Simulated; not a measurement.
# LiTaO3 (R3c): O_i (4-fold void), q = +1, part 2 of 2

Wanted: the geometry of O_i (4-fold void) at charge +1 in LiTaO3 (R3c), and the states that it brings. We take a cell of 80 host atoms with 1 O put in.

Plane-wave PAW DFT, PBEsol; relaxation and single points of a defect supercell at fixed charge in a uniform background.

So far. Step 2 (Geometry, PBEsol): Among the atoms that came to bonding distance: O10–O81 1.33 Å (from 1.87).

## Step 3: Single point

Level of this step: plane-wave PAW DFT, PBEsol; single point of a charged defect supercell on the structure relaxed with PBEsol.

Defect states can disperse in a cell of this size, so the energy is taken again at a 2×2×2 shifted mesh, on the relaxed structure. This run also reports how far each state near the gap is spread, and the spin density at the nuclei.

The sampling is now a 2×2×2 shifted mesh.

File qp1_M1.point/input.yaml:

```yaml
crystal:
  checkpoint: "../qp1_M1.relax.run"
  host: checkpoint
total_charge: 1
basis:
  ecutwfc: 420
  xc_grid: 2
hamiltonian:
  xc: pbesol
kpoints:
  mp_grid: { grid: [2, 2, 2], shift: [0.5, 0.5, 0.5] }
magnetization:
  spin_polarized: true
  initial_magnetization: 1
  spin_locking: { lock_magnetization: hard }
scf:
  occupations: { method: fermi_dirac, width: 0.01 }
  max_iter: 60
output:
  forces: true
  eigenvalues: true
  charged_corrections:
    epsilon: [5.06, 5.06, 5.17]
    static_epsilon: [42.66, 42.66, 37.55]
    defect_position: [0.37181, 0.285581, 0.319469]
  eigenstates: { localisation: true }
  populations: true
  efg: {}
checkpoint:
  read: "../qp1_M1.relax.run"
  write: "../qp1_M1.point.run"
  compress: false
  write_wavefunctions: false
  write_every: 100000
```

On the command line:

```bash
$ dft run input.yaml --threads 4 --pin off --max-ram 14131MiB --backend cpu --events-out ev --progress --plain --runs-dir out
```

Numbers of over 12 decimals in the logs are rounded to 6 here.

What it wrote:

```text
[...]
crystal.checkpoint: the structure is that of <dir>, a `relax` run, at its step 33: its result, under pbesol at a charge of 1 e; 81 atoms read, 0 with a starting moment; crystal.structure_sha256 for this input is
Ta: output.efg is read without spin–orbit coupling, which moves field gradients at and beside such atoms by some per cent and up to a factor of two; PAW files take it under magnetization.noncollinear and magnetization.spin_orbit
[...]
Crystal: 81 atoms, lattice volume = 840.170 Å³
Basis set: ecut = 420 eV, 16399 PW (Γ), exchange–correlation on 150×150×150 points (8 copies of the dense FFT grid, shifted against one another)
Bands: 356, of which v1, the nominal top of the filled ones, is band 275 counted from 1 (274 counted from 0)
Symmetry: 1 space group operations
[...]
k-points: 4 of 8 (time reversal used)
[...]
Stability of the state it starts from, as read at its close in the collinear treatment: not read negative (Ritz values of 1 − χ₀K, real part plus size of imaginary part, from 0.95 to 1.1, by its mixing steps under no symmetry); [...]
Starting moments: Σ|m| = 1 μB on 81 of 81 sites; this step starts from the density that it was given
[...]
iter 1 solved again at ethr=4.21e-7 eV; its pass at ethr=3.10e-3 eV (dr2=2.31e-3 eV) is discarded
[...]
SCF iter   7: F=-187735.835887 eV  HF=-187735.835887 eV  |F-HF|=7.86e-9  |Δ(HF+E_count)|=   3.89e-8  Δρ=1.22e-6 (↑1.13e-6 ↓1.22e-6)  dr2=3.98e-8  dr2_m=1.32e-9  M=1.000 μB ∫|m|=1.097 μB  ethr=1.82e-11  ⟨swp⟩=6.0  Hψ=8107  notcnv=0
SCF 1 converged in 7 iterations: F = -187735.835887 eV  dr2 = 3.98e-8
[...]
SCF converged after 7 iterations
[...]
Magnetization: 1.0000 μB (275.0000 up, 274.0000 down)
Absolute magnetization: 1.0984 μB (∫|ρ↑−ρ↓|, with the PAW one-centre terms)
[...]
Per-site moments (μB) at R_I (Å): [(-3.256831876616443e-6, 0.823498), (-3.591876733082874e-5, 0.841320), (2.3559152062301792e-5, 0.783343), [... 78 left out ...]
Free energy (F): -187735.835887 eV
[...]
Internal energy: -187735.835887 eV  (E = F + TS)
E sigma→0 (E₀):  -187735.835887 eV
Fermi energy:    8.302870 (↑ 9.770782, ↓ 8.302870) eV
[...]
--- Forces (eV/Å), atoms counted from 1 ---
  atom   1  Li     0.00199251    -0.00008571     0.01009109
  atom   2  Li    -0.00021801     0.00114606     0.00694929
  [... 1 atom left out ...]
  atom   4  Ta     0.02468788     0.01550618    -0.06542246
  atom   5  O     -0.02815847    -0.01888365     0.00507504
  [... 3 atoms left out ...]
  atom   9  O     -0.00703213     0.00517703     0.02820244
  atom  10  O      0.02873504     0.03390737     0.00872262
  [... 5 atoms left out ...]
  atom  16  O      0.00297994     0.00693045     0.03160693
  [... 10 atoms left out ...]
  atom  27  O      0.00288951     0.00117237     0.03180185
  [... 13 atoms left out ...]
  atom  41  Li    -0.00252216     0.00209998     0.00797485
  [... 6 atoms left out ...]
  atom  48  O     -0.00406141    -0.00093349     0.03083789
  [... 32 atoms left out ...]
  atom  81  O     -0.00117895    -0.03359833     0.01329474
  max |Σ_I F_I| component: 2.95e-5 eV/Å
--- PAW observables at the nuclei: V_zz in 10²¹ V/m², potentials from the cell's mean, atoms counted from 1 ---
  [... 2 lines on atoms farther from the defect left out ...]
  atom   2  Li V_zz =    +0.080383   η = 0.0352   by run symmetry: allowed
            electrostatic potential = -173.748633 V   contact ρ = 92.905680 e/Å³   contact ρ_s (e/Å³): all electrons -0.000222, valence -0.000218
  [... 2 lines on atoms farther from the defect left out ...]
  atom   4  Ta V_zz =   +19.345599   η = 0.6775   by run symmetry: allowed
[...]
atom   5  O  V_zz =    +2.812242   η = 0.5004   by run symmetry: allowed
[...]
atom   9  O  V_zz =    +1.055186   η = 0.8046   by run symmetry: allowed
[...]
atom  10  O  V_zz =   +22.037363   η = 0.7093   by run symmetry: allowed
[...]
atom  16  O  V_zz =    +2.046860   η = 0.9306   by run symmetry: allowed
[...]
atom  27  O  V_zz =    +1.684691   η = 0.8387   by run symmetry: allowed
[...]
atom  41  Li V_zz =    +0.084984   η = 0.2297   by run symmetry: allowed
[...]
atom  48  O  V_zz =    +2.713041   η = 0.5972   by run symmetry: allowed
[...]
atom  81  O  V_zz =   +20.456476   η = 0.4180   by run symmetry: allowed
[...]
F Makov-Payne    = n/a  (the rows are of the electrons' constant alone; dft place-levels tells what screens the charge)
[...]
--- Band table (eV; the first three rows and the last of 8) ---
[...]
[... further k-points left out ...]
--- Löwdin populations: 81 sites ---
  site symbol       q [e]    m [muB]
     0     Li      2.2791    -0.0001
     1     Li      2.2786    -0.0001
  [... 1 atom left out ...]
     3     Ta     11.3513    -0.0161
     4      O      6.7419     0.0044
  [... 3 atoms left out ...]
     8      O      6.7157     0.0086
     9      O      6.1701     0.4739
  [... 5 atoms left out ...]
    15      O      6.7374     0.0019
  [... 10 atoms left out ...]
    26      O      6.7262     0.0005
  [... 13 atoms left out ...]
    40     Li      2.2780    -0.0002
  [... 6 atoms left out ...]
    47      O      6.7234     0.0224
  [... 32 atoms left out ...]
    80      O      6.1711     0.3515
  spilling = 0.005249 (of n_electrons = 549.000000)
```

It took 3.8 min on 4 threads of Arm Neoverse V1, shared host; peak memory 5.9 GiB.

Under PBEsol at a 2×2×2 shifted mesh the largest force component on this structure is 0.12 eV/Å, so it isn't at rest in these settings.

From eigenstates.tsv, first k-point; energies on the run's zero. The participation number counts the atoms that a state is spread over, of 81; bands count from 0.

```csv
spin,band,energy (eV),occupation,participation,largest share on,share
down,268,7.619,1.00,40.0,O37,0.04
down,269,7.637,1.00,32.9,O26,0.06
down,270,7.660,1.00,34.1,O5,0.07
down,271,7.738,1.00,44.5,O46,0.04
down,272,7.754,1.00,40.3,O55,0.05
down,273,7.930,1.00,9.8,O8,0.22
down,274,8.669,0.00,3.5,O10,0.42
down,275,11.692,0.00,20.7,Ta53,0.11
down,276,11.770,0.00,26.9,Ta4,0.08
down,277,11.810,0.00,27.5,Ta53,0.07
down,278,11.856,0.00,29.5,Ta73,0.06
up,269,7.621,1.00,36.1,O26,0.06
up,270,7.642,1.00,35.7,O39,0.06
up,271,7.694,1.00,35.5,O10,0.06
up,272,7.740,1.00,43.8,O50,0.04
up,273,7.768,1.00,31.9,O8,0.08
up,274,7.841,1.00,13.3,O5,0.16
up,275,11.688,0.00,20.4,Ta53,0.12
up,276,11.766,0.00,26.6,Ta4,0.08
up,277,11.810,0.00,27.2,Ta53,0.07
up,278,11.854,0.00,30.8,Ta33,0.06
up,279,11.875,0.00,29.6,Ta53,0.08
```

Under PBEsol at the first k-point of a 2×2×2 shifted mesh, the highest filled state is spin down, spread over 10 of 81 atoms, and the lowest empty one, 0.74 eV above it, is spin down, spread over 3 of 81 atoms.

Valence electrons by atom (Löwdin), nearest atoms first, with the excess over far atoms of the same element, which can also hold differences between inequivalent host sites (the log counts sites from 0):

| atom | distance from the centre (Å) | electrons | excess |
| --- | --- | --- | --- |
| O81 | 1.48 | 6.171 | -0.555 |
| Li2 | 1.85 | 2.279 | 0.000 |
| O48 | 1.94 | 6.723 | -0.003 |
| O5 | 1.98 | 6.742 | 0.015 |
| Ta4 | 2.32 | 11.351 | 0.031 |
| O9 | 2.40 | 6.716 | -0.011 |
| O10 | 2.44 | 6.170 | -0.556 |
| O27 | 2.46 | 6.726 | 0.000 |

The largest moments in the atoms' spheres: O10 0.30, O81 0.23, O36 0.05, O69 0.03, O55 0.02, O48 0.02 μB.

Isotropic hyperfine couplings from the contact spin densities (Fermi contact term with core polarisation, no dipolar part), the largest:

```csv
atom,isotope,distance from the centre (Å),contact spin density (e/Å³),A (MHz)
O10,17O,2.44,0.216,-19.4
Ta4,181Ta,2.32,-0.219,-17.6
O81,17O,1.48,0.193,-17.3
Ta64,181Ta,5.13,0.183,14.7
Ta23,181Ta,2.80,-0.173,-13.9
O69,17O,3.27,0.0814,-7.3
O36,17O,4.79,0.0675,-6.1
O55,17O,3.98,0.0495,-4.5
O48,17O,1.94,0.0427,-3.8
Ta34,181Ta,5.34,-0.0401,-3.2
```

From the caveats of place-levels on the PBEsol run of this state at a 2×2×2 shifted mesh, each cut to its opening words:

- charge +1 (1 μB): its displacements don't fall off away from the defect: farther atoms stand 0.06 Å off the host's places

## Step 4: Results

```
charge                                                                 : +1
total moment                                                           : 1.00 μB, locked in the input
energy gained in the first finished relaxation of this state as set up : 5.08 eV, from the start as set up
largest displacement from the places given at the start                : 1.48 Å
neighbours of O81                                                      : O 1.33, Ta 2.12, Ta 2.15, O 2.46, O 2.53, Li 2.61, O 2.63 Å
correction by place-levels, image charge and alignment (PBEsol)        : 0.15 eV
highest filled state at the first k-point                              : spin down, spread over 10 of 81 atoms
lowest empty state at the first k-point                                : 0.74 eV above it, spin down, spread over 3 of 81 atoms
largest moment in an atom's sphere                                     : 0.30 μB on O10
largest contact hyperfine coupling                                     : -19.4 MHz (17O, O10)
```

At charge +1 the cell relaxes by 5.08 eV from its start (a figure that depends in part on that start) in its first finished relaxation; after the last one (PBEsol) atoms stand up to 1.48 Å from the places given at the start; at the first k-point the highest filled state is spread over 10 of 81 atoms and the lowest empty one lies 0.74 eV above it. place-levels (PBEsol) holds charge +1 at 1 μB, and puts (+1/0) at 0.65 eV above the valence top, with a gap of 3.85 eV. The energy fell by 5.077 eV from the randomly displaced start; against the sites as typed, O81 ends farthest off, by 1.48 Å, once the mean shift is taken out. O81 ends 1.48 Å from where it was put, so the defect's name tells the start alone. Against a neutral run at the same places, place-levels reads the difference in charge as narrow (1.00 Å where it is widest against the cell, wide from 1.47 Å); the carrier so read can be that of either run. Limits: PBEsol makes the gap too small and tends to spread out bound carriers; spin–orbit coupling, which can matter with heavy atoms, is left out; force components of up to 0.12 eV/Å remain in a run at the final settings.

[Logs are printed without paths, hosts, clocks, repeated set-up lines and the standing remarks that a program may print on its own settings, such as how far it seeks lower states.]

[Hosts, paths, dates, database ids (printed as entryN), source tags and the programs' standing remarks are cut or masked in the printed files.]

[A defect's name tells the site on which it was built; relaxed atoms can leave that site.]

[For some hosts the program warned that the k-mesh of the response run may be too coarse for force constants and the static dielectric constant; such warnings are not shown here.]
